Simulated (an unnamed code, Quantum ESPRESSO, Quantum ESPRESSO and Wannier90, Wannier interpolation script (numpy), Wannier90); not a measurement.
# Berry curvature and Hall response of AlFe3

Aim: the intrinsic anomalous Hall and Nernst conductivities of AlFe3, and how far they are converged.

Main program and level: Quantum ESPRESSO and Wannier90; PBE, plane waves, spinors with spin–orbit coupling; Wannier interpolation.

## (1) The starting structure

Symmetry: Fm-3m, No. 225, cubic system. Conventional cell: a = 5.774 Å, b = 5.774 Å, c = 5.774 Å, α = 90.00°, β = 90.00°, γ = 90.00°. Al has 8 Fe at 2.50 Å nearest. Nearest to Fe lie 8 Fe at 2.50 Å. Fe has 4 Al at 2.50 Å and 4 Fe at 2.50 Å nearest. Farther neighbours are not listed.

The cell is taken from the Materials Project. The cell comes from a database of computed structures and need not be a phase that has been made.

## (2) The state with spin–orbit coupling

Without spin–orbit coupling the anomalous Hall conductivity of a collinear magnet vanishes, so the run uses two-component states. It also sets the energy scale for the windows of the Wannier step. With the coupling on, the direction of the moments lowers the symmetry and decides which components may be finite.

Starting order: parallel moments, majority spin along (0.58, 0.58, 0.58).

The input, scf.in:

```
&control
  calculation = 'scf', prefix = 'w', outdir = './tmp', pseudo_dir = './pseudo'
/
&system
  ibrav = 0, nat = 4, ntyp = 2
  ecutwfc = 77
  occupations = 'smearing', smearing = 'fd', degauss = 0.003675
  nbnd = 89
  noncolin = .true., lspinorb = .true.
  starting_magnetization(2) = 0.262, angle1(2) = 54.7356, angle2(2) = 45.0000
/
&electrons
  conv_thr = 1e-09, mixing_beta = 0.4, mixing_mode = 'plain', electron_maxstep = 100
/
CELL_PARAMETERS angstrom
 0.00000000 2.88714215 2.88714215
 2.88714215 0.00000000 2.88714215
 2.88714215 2.88714215 0.00000000
ATOMIC_SPECIES
 Al 1.0 Al.upf
 Fe 1.0 Fe.upf
ATOMIC_POSITIONS crystal
 Al 0.00000000 0.00000000 0.00000000
 Fe 0.50000000 0.50000000 0.50000000
 Fe 0.25000000 0.25000000 0.25000000
 Fe 0.75000000 0.75000000 0.75000000
K_POINTS automatic
 6 6 6 0 0 0
```

The run is started by

```sh
$ OMP_NUM_THREADS=1 mpirun -n 8 pw.x -nk 8 -in scf.in > scf.out
```

The program printed:

```text
[excerpt: banner, timings and solver notes left out]
Program PWSCF v.7.5 starts
     bravais-lattice index     =            0
     lattice parameter (alat)  =       7.7158  a.u.
     unit-cell volume          =     324.8113 (a.u.)^3
     number of atoms/cell      =            4
     number of atomic types    =            2
     number of electrons       =        51.00
     number of Kohn-Sham states=           89
     kinetic-energy cutoff     =      77.0000  Ry
     charge density cutoff     =     308.0000  Ry
     scf convergence threshold =      1.0E-09
     mixing beta               =       0.4000
     number of iterations used =            8  plain     mixing
     Exchange-correlation= PBE
                           (   1   4   3   4   0   0   0)
     Noncollinear calculation with spin-orbit
     celldm(1)=   7.715819  celldm(2)=   0.000000  celldm(3)=   0.000000
     celldm(4)=   0.000000  celldm(5)=   0.000000  celldm(6)=   0.000000
     crystal axes: (cart. coord. in units of alat)
               a(1) = (   0.000000   0.707107   0.707107 )
               a(2) = (   0.707107   0.000000   0.707107 )
               a(3) = (   0.707107   0.707107   0.000000 )
     reciprocal axes: (cart. coord. in units 2 pi/alat)
               b(1) = ( -0.707107  0.707107  0.707107 )
               b(2) = (  0.707107 -0.707107  0.707107 )
               b(3) = (  0.707107  0.707107 -0.707107 )
     PseudoPot. # 1 for Al read from file:
     ./pseudo/Al.upf
     Pseudo is Norm-conserving + core correction, Zval =  3.0
     Generated using ONCVPSP code by D. R. Hamann
     PseudoPot. # 2 for Fe read from file:
     ./pseudo/Fe.upf
     Pseudo is Norm-conserving + core correction, Zval = 16.0
     Generated using ONCVPSP code by D. R. Hamann
     atomic species   valence    mass     pseudopotential
     Al                3.00     1.00000     Al( 1.00)
     Fe               16.00     1.00000     Fe( 1.00)
     12 Sym. Ops., with inversion, found
   Cartesian axes
     site n.     atom                  positions (alat units)
         1        Al     tau(   1) = (   0.0000000   0.0000000   0.0000000  )
         2        Fe     tau(   2) = (   0.7071068   0.7071068   0.7071068  )
         3        Fe     tau(   3) = (   0.3535534   0.3535534   0.3535534  )
         4        Fe     tau(   4) = (   1.0606602   1.0606602   1.0606602  )
     number of k points=    32  Fermi-Dirac smearing, width (Ry)=  0.0037
                       cart. coord. in units 2pi/alat
[... cut ...]
    14.0801  14.3246  14.4770  14.5567  14.5946  14.9613  14.9748  15.0137
    15.3041  15.3405  15.5032  15.5593  16.1085  16.4657  16.5012  17.1479
    17.1808  17.3291  17.4875  17.6839  18.2738  18.3185  21.9592  22.4977
    22.6770  23.4174  24.6864  24.7404  25.2375  25.2983  26.3122  26.6364
    28.1867  28.6426  29.1079  29.2774  30.6182  30.9076  32.4741  32.5257
    32.5847  32.7293  33.9837  34.0115  34.0803  34.2130  35.8497  36.0072
    36.6138
          k =-0.1179-0.5893-0.3536 (  3698 PWs)   bands (ev):
   -72.3167 -72.0540 -72.0536 -69.7346 -69.7338 -69.5954 -39.1365 -38.8807
   -38.8592 -38.6795 -38.4373 -38.4202 -37.9603 -37.6797 -37.6624 -36.0688
   -36.0460 -35.9025 -35.6402 -35.6008 -35.4325 -35.2901 -35.2465 -35.0619
     9.4984   9.6657  10.5592  10.8023  11.2504  12.0116  12.0483  12.2278
    12.7408  12.9034  12.9235  13.1672  13.4752  13.5934  13.7274  13.8789
    14.0791  14.3239  14.4682  14.5628  14.5967  14.9496  14.9896  15.0117
    15.2979  15.3485  15.4980  15.5644  16.1077  16.4606  16.5041  17.1412
    17.1876  17.3276  17.4918  17.6819  18.2732  18.3191  21.9590  22.4989
    22.6759  23.4177  24.6868  24.7401  25.2386  25.2972  26.3122  26.6365
    28.1864  28.6426  29.1079  29.2774  30.6182  30.9077  32.4748  32.5246
    32.5853  32.7292  33.9823  34.0136  34.0797  34.2130  35.8497  36.0072
    36.6140
     the Fermi energy is    15.8445 ev
!    total energy              =    -756.61659006 Ry
     estimated scf accuracy    <          2.1E-10 Ry
     smearing contrib. (-TS)   =      -0.00182026 Ry
     internal energy E=F+TS    =    -756.61476979 Ry
     The total energy is F=E-TS. E is the sum of the following terms:
     one-electron contribution =    -397.60888357 Ry
     hartree contribution      =     226.52628515 Ry
     xc contribution           =    -108.97083490 Ry
     ewald contribution        =    -476.56133647 Ry
     total magnetization       =     3.70     3.70     3.70 Bohr mag/cell
     absolute magnetization    =     7.18 Bohr mag/cell
     convergence has been achieved in  14 iterations
     XML data file, charge density, pseudopotentials, collected wavefunctions
     Called by init_run:
     Called by electrons:
     Called by c_bands:
     Called by *egterg:
     Called by h_psi:
                                        0.00s GPU  (     224 calls)
     General routines
     Parallel routines
=------------------------------------------------------------------------------=
   JOB DONE.
=------------------------------------------------------------------------------=
=------------------------------------------------------------------------------=
   JOB DONE.
=------------------------------------------------------------------------------=
```

Elapsed: 3.1 min, on 8 MPI ranks of Arm Neoverse N1, shared host; 25 min of CPU time.

Read from the output:

- Fermi energy: 15.84 eV
- magnetization: 3.7, 3.7, 3.7 μB
- absolute magnetization: 7.18 μB

Spin moment in the sphere by atom:

```
atom  x (μB)  y (μB)  z (μB)  size
 Al1   -0.06   -0.06   -0.06  0.10
 Fe2    1.43    1.43    1.43  2.47
 Fe3    1.24    1.24    1.24  2.14
 Fe4    1.24    1.24    1.24  2.14
```

The run ends ferromagnetic, in the typed pattern.

## (3) Reference path

A path that lies mostly off the mesh serves as the test of the interpolation.

The input, bands.in:

```
&control
  calculation = 'bands', prefix = 'w', outdir = './tmp', pseudo_dir = './pseudo', verbosity = 'low'
/
&system
  ibrav = 0, nat = 4, ntyp = 2
  ecutwfc = 77
  occupations = 'smearing', smearing = 'fd', degauss = 0.003675
  nbnd = 89
  noncolin = .true., lspinorb = .true.
  starting_magnetization(2) = 0.262, angle1(2) = 54.7356, angle2(2) = 45.0000
/
&electrons
  conv_thr = 1e-09, mixing_beta = 0.4, mixing_mode = 'plain', electron_maxstep = 100, diago_full_acc = .true.
/
CELL_PARAMETERS angstrom
 0.00000000 2.88714215 2.88714215
 2.88714215 0.00000000 2.88714215
 2.88714215 2.88714215 0.00000000
ATOMIC_SPECIES
 Al 1.0 Al.upf
 Fe 1.0 Fe.upf
ATOMIC_POSITIONS crystal
 Al 0.00000000 0.00000000 0.00000000
 Fe 0.50000000 0.50000000 0.50000000
 Fe 0.25000000 0.25000000 0.25000000
 Fe 0.75000000 0.75000000 0.75000000
K_POINTS crystal_b
6
 0.00000000 0.00000000 0.00000000 10
 0.50000000 0.00000000 0.50000000 10
 0.62500000 0.25000000 0.62500000 10
 0.37500000 0.37500000 0.75000000 10
 0.00000000 0.00000000 0.00000000 10
 0.50000000 0.50000000 0.50000000 10
```

The run is started by

```sh
$ OMP_NUM_THREADS=1 mpirun -n 8 pw.x -nk 8 -in bands.in > bands.out
```

The program printed:

```text
[excerpt: banner, timings and solver notes left out]
[banner, memory and clock lines left out]
     bravais-lattice index     =            0
     lattice parameter (alat)  =       7.7158  a.u.
     unit-cell volume          =     324.8113 (a.u.)^3
     number of atoms/cell      =            4
     number of atomic types    =            2
     number of electrons       =        51.00
     number of Kohn-Sham states=           89
     kinetic-energy cutoff     =      77.0000  Ry
     charge density cutoff     =     308.0000  Ry
     Exchange-correlation= PBE
[...]
14.4077  14.4305  14.5012  14.5250  14.5398  14.7299  14.7573  14.9105
    14.9333  15.3601  15.5981  15.7593  15.7978  17.2388  17.2418  17.5258
    17.5397  17.5924  20.1999  20.2679  20.4449  20.4615  21.0403  21.0790
    21.1818  21.5963  21.6423  21.7109  23.9817  24.8462  27.4009  27.4425
    27.5924  27.6274  29.8055  29.8730  30.1859  30.2674  30.2747  30.2938
    30.4692  30.5229  35.2497  35.3135  35.3184  35.3848  36.7565  37.1550
    37.1842
     XML data file, pseudopotentials, collected wavefunctions
                                        0.00s GPU  (     300 calls)
                                        0.00s GPU  (     300 calls)
```

It took 2.7 min on 8 MPI ranks; 22 min of CPU time.

## (4) Non-self-consistent run

This interface needs every point of a uniform mesh, without symmetry, and many empty states for the outer window.

The input, nscf.in:

```
&control
  calculation = 'nscf', prefix = 'w', outdir = './tmp', pseudo_dir = './pseudo', verbosity = 'low'
/
&system
  ibrav = 0, nat = 4, ntyp = 2
  ecutwfc = 77
  occupations = 'smearing', smearing = 'fd', degauss = 0.003675
  nbnd = 150
  noncolin = .true., lspinorb = .true.
  starting_magnetization(2) = 0.262, angle1(2) = 54.7356, angle2(2) = 45.0000
  nosym = .true., noinv = .true.
/
&electrons
  conv_thr = 1e-09, mixing_beta = 0.4, mixing_mode = 'plain', electron_maxstep = 100, diago_full_acc = .true.
/
CELL_PARAMETERS angstrom
 0.00000000 2.88714215 2.88714215
 2.88714215 0.00000000 2.88714215
 2.88714215 2.88714215 0.00000000
ATOMIC_SPECIES
 Al 1.0 Al.upf
 Fe 1.0 Fe.upf
ATOMIC_POSITIONS crystal
 Al 0.00000000 0.00000000 0.00000000
 Fe 0.50000000 0.50000000 0.50000000
 Fe 0.25000000 0.25000000 0.25000000
 Fe 0.75000000 0.75000000 0.75000000
K_POINTS crystal
64
 0.0000000000 0.0000000000 0.0000000000 0.01562500
 0.0000000000 0.0000000000 0.2500000000 0.01562500
 0.0000000000 0.0000000000 0.5000000000 0.01562500
 ... (the rest of the uniform mesh)
```

The run is started by

```sh
$ OMP_NUM_THREADS=1 mpirun -n 8 pw.x -nk 8 -in nscf.in > nscf.out
```

The program printed:

```text
[excerpt: banner, timings and solver notes left out]
[banner, memory and clock lines left out]
     bravais-lattice index     =            0
     lattice parameter (alat)  =       7.7158  a.u.
     unit-cell volume          =     324.8113 (a.u.)^3
     number of atoms/cell      =            4
     number of atomic types    =            2
     number of electrons       =        51.00
     number of Kohn-Sham states=          150
     kinetic-energy cutoff     =      77.0000  Ry
     charge density cutoff     =     308.0000  Ry
[...]
48.4981  48.8072  49.2489  49.2897  49.4533  49.4889  50.5334  51.0466
    51.2908  51.3237  51.5545  51.5850  52.1944  52.3984  54.1528  54.2287
    54.6200  54.6633  54.7368  54.9373  55.7984  55.8261  55.9405  55.9685
    56.4079  56.7153  59.2464  59.3057  59.6047  59.6552  59.9246  60.0759
    60.0761  60.1023  60.4221  60.5170  60.5234  60.8254
     the Fermi energy is    15.7731 ev
     (compare with:    15.8445 eV, computed in scf)
     XML data file, pseudopotentials, collected wavefunctions
                                        0.00s GPU  (     293 calls)
                                        0.00s GPU  (     293 calls)
```

Elapsed: 6.1 min, on 8 MPI ranks; 49 min of CPU time.

## (5) Overlaps, projections and spin matrices

Overlaps between neighbouring points give spreads and the position operator; the spin matrices serve the spin current.

The input, pw2wan.in:

```
&inputpp
  outdir = './tmp', prefix = 'w', seedname = 'w'
  write_mmn = .true., write_amn = .true., write_spn = .true., spn_formatted = .true.
/
```

The run is started by

```sh
$ OMP_NUM_THREADS=1 mpirun -n 8 pw2wannier90.x -in pw2wan.in > pw2wannier90.out
```

The program printed:

```text
[excerpt: banner, timings and solver notes left out]
[banner, memory and clock lines left out]
     Reading nscf_save data
     ./tmp/w.save/
     IMPORTANT: XC functional enforced from input :
     Exchange-correlation= PBE
                           (   1   4   3   4   0   0   0)
     Any further DFT definition will be discarded
     Please, verify this is what you really want
     Reading collected, re-writing distributed wavefunctions
      Spin CASE ( non-collinear )
  Wannier mode is: standalone
  -----------------
  *** Reading nnkp
  -----------------
[...]
0.000000    0.000000    0.000000  1  1  1    1.000000
[... cut ...]
  *** Compute  A projections
  Number of local k points =       64
  AMN calculated
  ---------------
  *** Compute  M
  ---------------
  Number of local k points =       64
  MMN calculated
  ------------------
  *** Compute  Spin
  ------------------
  Number of local k points =       64
  SPIN calculated
  *** Orbital terms are not computed
  *** SHC terms are not computed
  ----------------
  *** Write bands
  ----------------
  *** Plot info is not printed
  *** Parity info is not printed
  ------------
  *** Stop pp
  ------------
     Internal routines:
     Internal routines:
```

Wall time 75 s (8 MPI ranks).

## (6) Wannier90

Wannier90 first disentangles the subspace, then fixes the gauge.

The input, w.win:

```
num_wann = 62
num_bands = 126
exclude_bands = 1-24
dis_win_max = 59.04
dis_froz_max = 18.84
dis_num_iter = 200
dis_conv_tol = 1e-7
dis_mix_ratio = 0.8
num_iter = 200
conv_tol = 1e-6
conv_window = 4
num_print_cycles = 50
guiding_centres = true
spinors = true
spn_formatted = true
write_u_matrices = true
begin projections
f=0.000000,0.000000,0.000000:s;p
f=0.500000,0.500000,0.500000:s;p;d
f=0.250000,0.250000,0.250000:s;p;d
f=0.750000,0.750000,0.750000:s;p;d
end projections
begin unit_cell_cart
ang
 0.00000000 2.88714215 2.88714215
 2.88714215 0.00000000 2.88714215
 2.88714215 2.88714215 0.00000000
end unit_cell_cart
begin atoms_frac
Al 0.00000000 0.00000000 0.00000000
Fe 0.50000000 0.50000000 0.50000000
Fe 0.25000000 0.25000000 0.25000000
Fe 0.75000000 0.75000000 0.75000000
end atoms_frac
mp_grid = 4 4 4
begin kpoints
 0.0000000000 0.0000000000 0.0000000000
 0.0000000000 0.0000000000 0.2500000000
 0.0000000000 0.0000000000 0.5000000000
 ... (the rest of the uniform mesh)
end kpoints
```

The run is started by

```sh
$ OMP_NUM_THREADS=1 mpirun -n 8 wannier90.x w > wannier90.out
```

The program printed:

```text
[excerpt: banners, tables of k-points and intermediate centres left out]
                                    SYSTEM
                                    ------
                              Lattice Vectors (Ang)
                    a_1     0.000000   2.887142   2.887142
                    a_2     2.887142   0.000000   2.887142
                    a_3     2.887142   2.887142   0.000000
                   Unit Cell Volume:      48.13207  (Ang^3)
                        Reciprocal-Space Vectors (Ang^-1)
                    b_1    -1.088132   1.088132   1.088132
                    b_2     1.088132  -1.088132   1.088132
                    b_3     1.088132   1.088132  -1.088132
 *----------------------------------------------------------------------------*
 |   Site       Fractional Coordinate          Cartesian Coordinate (Ang)     |
 +----------------------------------------------------------------------------+
 | al   1   0.00000   0.00000   0.00000   |    0.00000   0.00000   0.00000    |
 | fe   1   0.50000   0.50000   0.50000   |    2.88714   2.88714   2.88714    |
 | fe   2   0.25000   0.25000   0.25000   |    1.44357   1.44357   1.44357    |
 | fe   3   0.75000   0.75000   0.75000   |    4.33071   4.33071   4.33071    |
 *----------------------------------------------------------------------------*
                                ------------
                                K-POINT GRID
                                ------------
             Grid size =  4 x  4 x  4      Total points =   64
 *---------------------------------- MAIN ------------------------------------*
 |  Number of Wannier Functions               :                62             |
[... cut ...]
  WF centre and spread   30  (  1.431884,  1.431859,  1.555627 )     0.56640542
  WF centre and spread   31  (  1.922358,  0.974189,  1.903522 )     0.93386000
  WF centre and spread   32  (  1.933979,  0.964637,  1.912371 )     0.94274498
  WF centre and spread   33  (  0.974105,  1.922346,  1.903524 )     0.93304181
  WF centre and spread   34  (  0.964742,  1.933932,  1.912440 )     0.94335480
  WF centre and spread   35  (  1.910758,  1.910778,  0.970627 )     0.93600624
  WF centre and spread   36  (  1.919631,  1.919666,  0.957428 )     0.94792402
  WF centre and spread   37  (  1.433093,  1.420371,  1.430127 )     0.52894432
  WF centre and spread   38  (  1.427819,  1.416490,  1.420733 )     0.55445379
  WF centre and spread   39  (  1.420259,  1.433038,  1.430183 )     0.52893197
  WF centre and spread   40  (  1.416664,  1.427884,  1.420594 )     0.55448016
  WF centre and spread   41  (  1.438511,  1.438329,  1.443507 )     0.52972371
  WF centre and spread   42  (  1.435967,  1.436148,  1.443407 )     0.57071956
  WF centre and spread   43  (  1.486179,  1.486227,  1.385902 )     0.53167215
  WF centre and spread   44  (  1.500563,  1.500540,  1.399412 )     0.55663663
  WF centre and spread   45  (  4.802919,  4.802793,  4.794648 )     0.93599051
  WF centre and spread   46  (  4.812726,  4.812860,  4.804120 )     0.94710519
  WF centre and spread   47  (  4.339021,  4.338959,  4.228983 )     0.53467121
  WF centre and spread   48  (  4.342452,  4.342459,  4.218675 )     0.56636390
  WF centre and spread   49  (  3.851958,  4.800282,  3.870727 )     0.93236071
  WF centre and spread   50  (  3.840433,  4.809622,  3.861806 )     0.94295854
  WF centre and spread   51  (  4.800192,  3.851960,  3.870703 )     0.93297754
  WF centre and spread   52  (  4.809721,  3.840380,  3.861896 )     0.94239367
  WF centre and spread   53  (  3.863502,  3.863478,  4.803876 )     0.93415280
  WF centre and spread   54  (  3.854544,  3.854624,  4.817301 )     0.94403273
  WF centre and spread   55  (  4.341243,  4.354231,  4.344147 )     0.52893514
  WF centre and spread   56  (  4.346529,  4.358183,  4.353858 )     0.55448101
  WF centre and spread   57  (  4.354445,  4.341226,  4.344227 )     0.52892354
  WF centre and spread   58  (  4.358058,  4.346505,  4.353684 )     0.55443560
  WF centre and spread   59  (  4.335398,  4.335718,  4.330782 )     0.52974611
  WF centre and spread   60  (  4.338004,  4.337784,  4.330862 )     0.57073719
  WF centre and spread   61  (  4.288058,  4.288040,  4.388327 )     0.53169058
  WF centre and spread   62  (  4.273579,  4.273657,  4.374602 )     0.55664913
  Sum of centres and spreads (155.895834,155.896519,155.901715 )    48.07128540
         Spreads (Ang^2)       Omega I      =    38.801270462
        ================       Omega D      =     0.000861518
                               Omega OD     =     9.269153421
    Final Spread (Ang^2)       Omega Total  =    48.071285401
 Writing checkpoint file w.chk... done
 *---------------------------------------------------------------------------*
 |                               PLOTTING                                    |
 *---------------------------------------------------------------------------*
 *===========================================================================*
 *===========================================================================*
 All done: wannier90 exiting
```

This step gave:

| Property | Result |
| --- | --- |
| gauge-invariant spread | 38.80 Å² |
| diagonal spread | 8.62e-4 Å² |
| off-diagonal spread | 9.269 Å² |
| total spread | 48.07 Å² |

(Part 1 of 4 ends here.)

[Logs and program files are shortened in this print: banners, set-up blocks, solver, clock and traceback lines can be left out without a mark of their own.]

[Logs are printed without paths, hosts, clocks, repeated set-up lines and the standing remarks that a program may print on its own settings, such as how far it seeks lower states.]

[Hosts, paths, dates, database ids (printed as entryN), source tags and the programs' standing remarks are cut or masked in the printed files.]

[Where a cell is said to come from a database of computed structures, the database is the Materials Project.]

[Lattice constants of own cells that a recipe calls measured were typed without a cited source.]
